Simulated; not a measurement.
## NaScSe2: optical spectrum from first principles

What colour and refractive index does NaScSe2 have at this level of theory?

Method: DFT, PBE, plane-wave PAW, default files, scalar-relativistic, independent-particle optical response without local fields.

### 1. The starting structure

It takes space group R-3m (No. 166, trigonal). The conventional cell has a = 3.919 Å, b = 3.919 Å, c = 20.708 Å, α = 90.00°, β = 90.00°, γ = 120.00°. Nearest to Se lie 3 Sc at 2.72 Å and 3 Na at 2.98 Å. Nearest to Sc lie 6 Se at 2.72 Å. Na has 6 Se at 2.98 Å nearest. Farther neighbours and most contacts between anions are not listed.

Structure file:

```cif
data_structure
_symmetry_space_group_name_H-M 'P 1'
_symmetry_Int_Tables_number 1
_cell_length_a 7.2641
_cell_length_b 7.2641
_cell_length_c 7.2641
_cell_angle_alpha 31.300
_cell_angle_beta 31.300
_cell_angle_gamma 31.300
_cell_volume 91.82
loop_
_atom_site_label
_atom_site_type_symbol
_atom_site_fract_x
_atom_site_fract_y
_atom_site_fract_z
_atom_site_occupancy
Se1 Se 0.76042 0.76042 0.76042 1
Se2 Se 0.23958 0.23958 0.23958 1
Sc3 Sc 0.50000 0.50000 0.50000 1
Na4 Na 0.00000 0.00000 0.00000 1
```

### 2. Ground state and bands

First the ground state: is it a metal or has it a gap?

This step: DFT, PBE, plane-wave PAW, default files, scalar-relativistic, ground state.

Contents of input.yaml:

```yaml
crystal:
  lattice:
    - [1.9595499654, 1.1313467, 6.90267]
    - [-1.9595499654, 1.1313467, 6.90267]
    - [0.0, -2.2626934, 6.90267]
  atoms:
    - { symbol: Se, position: [0.76042, 0.76042, 0.76042] }
    - { symbol: Se, position: [0.23958, 0.23958, 0.23958] }
    - { symbol: Sc, position: [0.5, 0.5, 0.5] }
    - { symbol: Na, position: [0.0, 0.0, 0.0] }
kpoints:
  mp_grid: { grid: [7, 7, 7] }
  band_path:
    path:
      - [[0.0, 0.0, 0.0], [0.5, 0.0, 0.0], [0.5, 0.18457544, -0.18457544]]
      - [[0.81542456, 0.5, 0.18457544], [0.5, 0.5, 0.5], [0.0, 0.0, 0.0], [0.34228772, 0.0, -0.34228772]]
      - [[0.65771228, 0.34228772, 0.0], [0.5, 0.5, 0.0], [0.65771228, 0.65771228, 0.18457544], [0.5, 0.5, 0.5]]
      - [[0.5, 0.0, 0.0], [0.81542456, 0.34228772, 0.34228772]]
    npoints: 6
scf:
  occupations: { method: fermi_dirac, width: 0.05 }
  n_extra_bands: 8
hamiltonian:
  xc: pbe
  pseudopotentials: { kind: paw }
output:
  forces: true
  stress: true
  populations: true
  write_bands: true
  write_density: true
  write_potential: true
  elf: true
  volumetric_format: npy
```

Launch:

```sh
> dft run input.yaml --threads 4 --pin off --max-ram 8192MiB --backend cpu --events-out ev --progress --plain --runs-dir out
```

Numbers of over 12 decimals in the logs are rounded to 6 here.

Output:

```text
basis.fft_grid_basis auto: the FFT boxes are laid along the combinations [[1, -1, 0], [0, 1, 0], [0, -1, 1]] of the cell's own vectors, 3.919, 7.264 and 3.919 Å long. The dense box has 27×50×27 points. Along the cell's own vectors, as sized, it would have 50×50×50, 3.43 times as many. Of the 12 symmetry operations that the crystal satisfies within crystal.symmetry.tolerance (time reversal apart; of a slab, those that [...]
scf.n_extra_bands = 8 over 26 filled bands (N_el = 52.0): the run solves 34 bands
Engine: dft, x86_64-unknown-linux-gnu
Pseudopotentials: kind: paw
Pseudopotential: Se, paw, valence charge 16, recommended cutoff 420 eV (normal), Se.paw
Pseudopotential: Sc, paw, valence charge 11, recommended cutoff 420 eV (normal), Sc.paw
Pseudopotential: Na, paw, valence charge 9, recommended cutoff 420 eV (normal), Na.paw
Functional definition: PBE
  parameter kappa = 0.804
  parameter beta = 0.066725
  exchange = pbe_x(kappa = kappa, mu = beta*pi^2/3)
  correlation = pbe_c(beta = beta)
Crystal: 4 atoms, lattice volume = 91.816 Å³
Basis set: ecut = 420 eV, 1799 PW (Γ), FFT grids on a1−a2, a2, −a2+a3, exchange–correlation on 54×100×54 points (8 copies of the dense FFT grid, shifted against one another)
Bands: 34, of which v1, the nominal top of the filled ones, is band 26 counted from 1 (25 counted from 0)
Symmetry: 12 space group operations
Space group: R-3m (ITA 166), of the structure as read, at distance tolerance 4.5e-5 Å
k-points: 44 of 343
Non-local potential: Se, projectors of the file, l = 0: 2, l = 1: 2, l = 2: 3, l = 3: 1
Non-local potential: Sc, projectors of the file, l = 0: 3, l = 1: 2, l = 2: 3, l = 3: 1
Non-local potential: Na, projectors of the file, l = 0: 3, l = 1: 2, l = 2: 1
PAW form: soft (Blöchl's): semilocal exchange-correlation on the pseudo side does not see the compensation charge
PAW one-centre angular grid: Se, 590 points (default); XC on 64 Gauss nodes
PAW one-centre angular grid: Sc, 590 points (default); XC on 64 Gauss nodes
PAW one-centre angular grid: Na, 110 points (default); XC on 64 Gauss nodes
Initial density: superposition of atomic densities (neutral atoms: chi_scale 0, normalization atom), corrected by the library's trained network
Initial wavefunctions: pseudopotential atomic-orbital guess
Functional: x = pbe(κ = 0.804, μ = 0.219515), c = pbe(β = 0.066725)
SCF iter   1: F=—  HF=-14566.740061 eV  |F-HF|=—  |Δ(HF+E_count)|=         —  Δρ=6.41e-4  dr2=3.02e-4  ethr=1.77e-3  ⟨swp⟩=5.9  Hψ=5938  notcnv=0  defer=16
preconditioner: auto → Resta (q_TF=auto, 2.482 Å⁻¹)  ε∞=4.2  [insulator: Δε(μ)=1.292 eV  Ē_g=8.706 eV  σ=0.050 eV  W_gap=1.00  n_scr=28 (ndim 8)  ℏωp=15.5 eV  f_vac=0.050  D(μ)=0.00/eV (n_scr^D=0)  ε∞_Penn≈4.2]
SCF iter   2: F=—  HF=-14566.739944 eV  |F-HF|=—  |Δ(HF+E_count)|=   1.17e-4  Δρ=3.39e-4  dr2=8.22e-5  ethr=5.81e-7  ⟨swp⟩=2.0  Hψ=2989  notcnv=0  defer=18
SCF iter   3: F=—  HF=-14566.740025 eV  |F-HF|=—  |Δ(HF+E_count)|=   8.09e-5  Δρ=1.28e-4  dr2=1.04e-5  ethr=1.58e-7  ⟨swp⟩=2.0  Hψ=2449  notcnv=0  defer=18
SCF iter   4: F=—  HF=-14566.740028 eV  |F-HF|=—  |Δ(HF+E_count)|=   3.22e-6  Δρ=5.79e-5  dr2=2.64e-6  ethr=1.99e-8  ⟨swp⟩=2.0  Hψ=2449  notcnv=0  defer=18
SCF iter   5: F=—  HF=-14566.740031 eV  |F-HF|=—  |Δ(HF+E_count)|=   2.39e-6  Δρ=1.97e-5  dr2=4.62e-7  ethr=5.08e-9  ⟨swp⟩=2.0  Hψ=2449  notcnv=0  defer=18
SCF iter   6: F=-14566.740031 eV  HF=-14566.740031 eV  |F-HF|=7.18e-9  |Δ(HF+E_count)|=   1.41e-7  Δρ=6.38e-6  dr2=4.92e-8  ethr=1.92e-10  ⟨swp⟩=11.3  Hψ=10716  notcnv=0
SCF 1 converged in 6 iterations: F = -14566.740031 eV  dr2 = 4.92e-8
  Residual-converged pass: ⟨swp⟩=1.0  Hψ=1672  notcnv=0  max |occ|·‖R‖ = 7.0e-9 eV (tolerance 1.0e-8 eV)  dr2=4.92e-8  dr2_onsite=2.57e-8  max |Δocc| = 4.4e-16
  greatest PAW one-centre occupation: 1.000 electrons in one spin orbital (limit 2), on the Se atom at site 1 (counted from 0), in its partial waves of l = 2
NSCF: frozen V_eff on 58 k-points
SCF converged after 6 iterations
Free energy (F): -14566.740031 eV
Harris-Foulkes:  -14566.740031 eV  (|F-HF|=7.18e-9)
Internal energy: -14566.740030 eV  (E = F + TS)
E sigma→0 (E₀):  -14566.740031 eV
Entropy (-TS):   -0.000000 eV (-0.000 meV/atom)
Fermi energy:    7.878829 eV
--- Per-component energies (eV) ---
  E_band       = -1133.810432
  E_kinetic    = 622.372717
  E_local      = -7067.369311  (includes V_loc(G=0)·N_el)
  E_nonlocal   = -997.741481
  E_hartree    = 3201.579378
  E_xc         = -355.079219
  E_vxc        = -380.036651  (∫ρ·V_xc dr)
  E_paw        = -5039.108132  (= ΣΔE_a)
  E_vpaw       = 285.805879  (= ΣTr[D̂ρ^β])
  E_aug_tail   = -0.001223  (compensation charges beyond the density's cutoff)
  E_ewald      = -4931.392759
  E_smearing   = -0.000000  (= −TS)
  E_closure    = 0.000000  (closes the sum)
  Σ components = -14566.740031   (vs F -14566.740031, Δ=0.00e0)
--- Forces (eV/Å), atoms counted from 1 ---
  atom   1  Se    -0.00000000     0.00000000    -0.06147426
  atom   2  Se     0.00000000    -0.00000000     0.06147426
  atom   3  Sc     0.00000000    -0.00000000     0.00000000
  atom   4  Na    -0.00000000     0.00000000    -0.00000000
  max |Σ_I F_I| component: 1.16e-18 eV/Å
--- Stress (GPa, compression-positive) ---
        1.000190       0.000000      -0.000000
        0.000000       1.000190       0.000000
       -0.000000       0.000000       1.028990
  P = ⅓ Tr σ = 1.0098 GPa (10.098 kbar)
--- Band table (eV; the first three rows and the last of 44) ---
  k-point 0: bands = [... 22 lower, 5.5024, 6.8020, 7.2419, 7.2419, 9.1745, 9.1745, 9.3947, 10.6909, ... 4 higher]
  k-point 1: bands = [... 22 lower, 5.5262, 6.1463, 6.8756, 6.8826, 9.1566, 9.5154, 9.5687, 10.6047, ... 4 higher]
  k-point 2: bands = [... 22 lower, 4.6906, 5.5539, 6.3616, 6.3879, 8.9453, 9.8907, 9.9794, 10.6129, ... 4 higher]
  k-point 43: bands = [... 22 lower, 5.5692, 6.0421, 6.1936, 6.7990, 9.1112, 9.5039, 9.8953, 10.4825, ... 4 higher]
--- Löwdin populations: 4 sites ---
  site symbol       q [e]
     0     Se     16.6994
     1     Se     16.6994
     2     Sc     10.1490
     3     Na      8.3371
  spilling = 0.002213 (of n_electrons = 52.000000)
```

The job ended after 2.6 s (4 threads of Intel Xeon Platinum 8488C (Sapphire Rapids), shared host; peak memory 0.62 GiB).

Read-outs, printed or worked out from the files:

* free energy: -14566.7400 eV
* Fermi energy: 7.879 eV
* gap by band count: 1.297 eV
* electrons: 52
* symmetry operations: 12
* pressure: 1.010 GPa
* volume: 91.82 Å³
* gap on the path: 1.268 eV
* least direct gap on the path: 1.933 eV

There is a gap, 1.27 eV on the path, so no carriers' term is needed. The cell is left with a pressure of 1.0 GPa and forces up to 0.06 eV/Å, as it stands unrelaxed at this level.

The electronic bands at the labelled points (eV, zero at the Fermi level; v1 is the highest filled band, c1 the lowest empty one):

```csv
point,v4,v3,v2,v1,c1,c2,c3,c4
Γ,-2.38,-1.08,-0.64,-0.64,1.30,1.30,1.52,2.81
halfway,-2.89,-2.33,-1.40,-1.31,1.12,1.95,1.99,2.68
L,-2.86,-2.42,-2.36,-1.81,0.91,2.13,2.26,3.31
halfway,-3.07,-2.59,-2.43,-2.37,1.44,2.12,2.14,2.76
B1,-3.51,-2.82,-2.34,-2.21,1.59,1.96,2.12,2.96
jump to B,-3.51,-2.82,-2.34,-2.21,1.59,1.96,2.12,2.96
halfway,-2.61,-2.38,-1.93,-1.51,1.43,1.46,2.29,2.65
Z,-2.34,-2.34,-0.73,-0.73,1.30,1.30,1.68,3.42
halfway,-2.36,-1.83,-0.69,-0.69,1.30,1.30,1.65,3.37
Γ,-2.38,-1.08,-0.64,-0.64,1.30,1.30,1.52,2.81
halfway,-3.21,-2.47,-1.86,-1.46,1.47,1.79,2.16,2.52
X,-3.68,-2.81,-2.36,-2.24,1.61,2.02,2.09,2.91
jump to Q,-3.68,-2.81,-2.36,-2.24,1.61,2.02,2.09,2.91
halfway,-2.72,-2.59,-2.23,-2.08,1.09,2.07,2.16,3.08
F,-2.31,-2.29,-2.12,-1.90,0.63,2.13,2.27,3.50
halfway,-2.34,-2.29,-2.13,-1.90,0.65,2.13,2.26,3.49
P1,-2.43,-2.30,-2.16,-1.88,0.69,2.13,2.25,3.42
halfway,-2.52,-2.28,-1.65,-1.44,1.01,1.90,2.10,2.50
Z,-2.34,-2.34,-0.73,-0.73,1.30,1.30,1.68,3.42
jump to L,-2.86,-2.42,-2.36,-1.81,0.91,2.13,2.26,3.31
halfway,-2.70,-2.34,-2.33,-1.83,0.84,2.13,2.26,3.33
P,-2.43,-2.30,-2.16,-1.88,0.69,2.13,2.25,3.42
```

Valence density in the ac plane of the conventional cell at fractional y = 0.000, with atoms of Se and Sc and Na within 0.2 Å of it. It is the smooth field of the valence electrons, not physical close to the nuclei.

Ten steps, logarithmic in the rise over the least value, from '_' (0 e/Å³) to '@' (25 e/Å³), each cell a mean:
```
##++::________________..==**
__________..........________
________............________
____________......__________
--::::....__________....::--
@@%%++::..________..::--**@@
**==--....__________..::--++
____________________________
____________________________
__________........__________
....____..............____..
****==::____________..--++**
**++==....____..____..::==++
________..............______
____________......__________
____________________________
....______________________..
##**--::..__________..::==##
@@##==::..________..::--**%%
::......____________......::
__________........__________
________............________
____________......__________
%%**--________________..++##
```

ELF in the ac plane of the conventional cell at fractional y = 0.000, with atoms of Se and Sc and Na within 0.2 Å of it. It is the smooth field of the valence electrons, not physical close to the nuclei.

Values, 24 rows by 14 columns, each cell a mean:
```
0.42 0.42 0.30 0.10 0.09 0.20 0.28 0.30 0.25 0.14 0.06 0.17 0.37 0.43
0.03 0.05 0.11 0.28 0.51 0.65 0.72 0.73 0.71 0.62 0.41 0.19 0.07 0.03
0.04 0.07 0.17 0.37 0.57 0.68 0.72 0.73 0.71 0.65 0.50 0.27 0.11 0.05
0.21 0.19 0.17 0.16 0.17 0.19 0.21 0.22 0.21 0.18 0.16 0.16 0.18 0.20
0.69 0.69 0.68 0.58 0.37 0.17 0.06 0.05 0.10 0.25 0.47 0.63 0.69 0.69
0.30 0.49 0.71 0.79 0.73 0.51 0.21 0.12 0.32 0.62 0.77 0.78 0.64 0.39
0.71 0.75 0.79 0.76 0.62 0.36 0.13 0.08 0.21 0.48 0.70 0.78 0.78 0.73
0.55 0.51 0.43 0.28 0.13 0.05 0.02 0.02 0.02 0.06 0.18 0.35 0.47 0.53
0.05 0.05 0.05 0.08 0.11 0.13 0.14 0.14 0.14 0.13 0.10 0.07 0.05 0.04
0.05 0.08 0.17 0.36 0.54 0.64 0.68 0.69 0.67 0.61 0.47 0.28 0.13 0.06
0.14 0.13 0.16 0.33 0.56 0.68 0.72 0.72 0.71 0.64 0.47 0.26 0.15 0.14
0.44 0.59 0.56 0.26 0.14 0.25 0.34 0.36 0.32 0.21 0.15 0.41 0.61 0.53
0.50 0.55 0.47 0.23 0.21 0.35 0.44 0.46 0.41 0.29 0.17 0.32 0.53 0.53
0.07 0.09 0.19 0.39 0.60 0.70 0.73 0.74 0.73 0.68 0.53 0.28 0.12 0.07
0.04 0.07 0.15 0.31 0.47 0.56 0.60 0.61 0.59 0.54 0.40 0.23 0.11 0.05
0.08 0.07 0.06 0.06 0.07 0.07 0.07 0.07 0.07 0.07 0.06 0.06 0.07 0.08
0.67 0.64 0.56 0.41 0.21 0.07 0.02 0.02 0.04 0.12 0.29 0.48 0.59 0.65
0.60 0.69 0.78 0.78 0.68 0.43 0.16 0.10 0.26 0.54 0.74 0.79 0.75 0.64
0.38 0.54 0.73 0.78 0.70 0.47 0.19 0.11 0.29 0.58 0.76 0.78 0.66 0.45
0.64 0.63 0.59 0.46 0.27 0.12 0.06 0.05 0.07 0.16 0.36 0.53 0.61 0.64
0.13 0.12 0.13 0.17 0.24 0.29 0.32 0.32 0.31 0.27 0.21 0.15 0.13 0.13
0.04 0.07 0.17 0.39 0.61 0.72 0.76 0.77 0.75 0.68 0.52 0.29 0.13 0.05
0.07 0.06 0.08 0.21 0.43 0.60 0.68 0.69 0.65 0.54 0.33 0.15 0.07 0.07
0.41 0.48 0.39 0.12 0.05 0.11 0.18 0.20 0.16 0.09 0.05 0.25 0.46 0.46
```

(Continued in part 2 of 2.)

[Logs are printed without paths, hosts, clocks, repeated set-up lines and the standing remarks that a program may print on its own settings, such as how far it seeks lower states.]

[Hosts, paths, dates, database ids (printed as entryN), source tags and the programs' standing remarks are cut or masked in the printed files.]
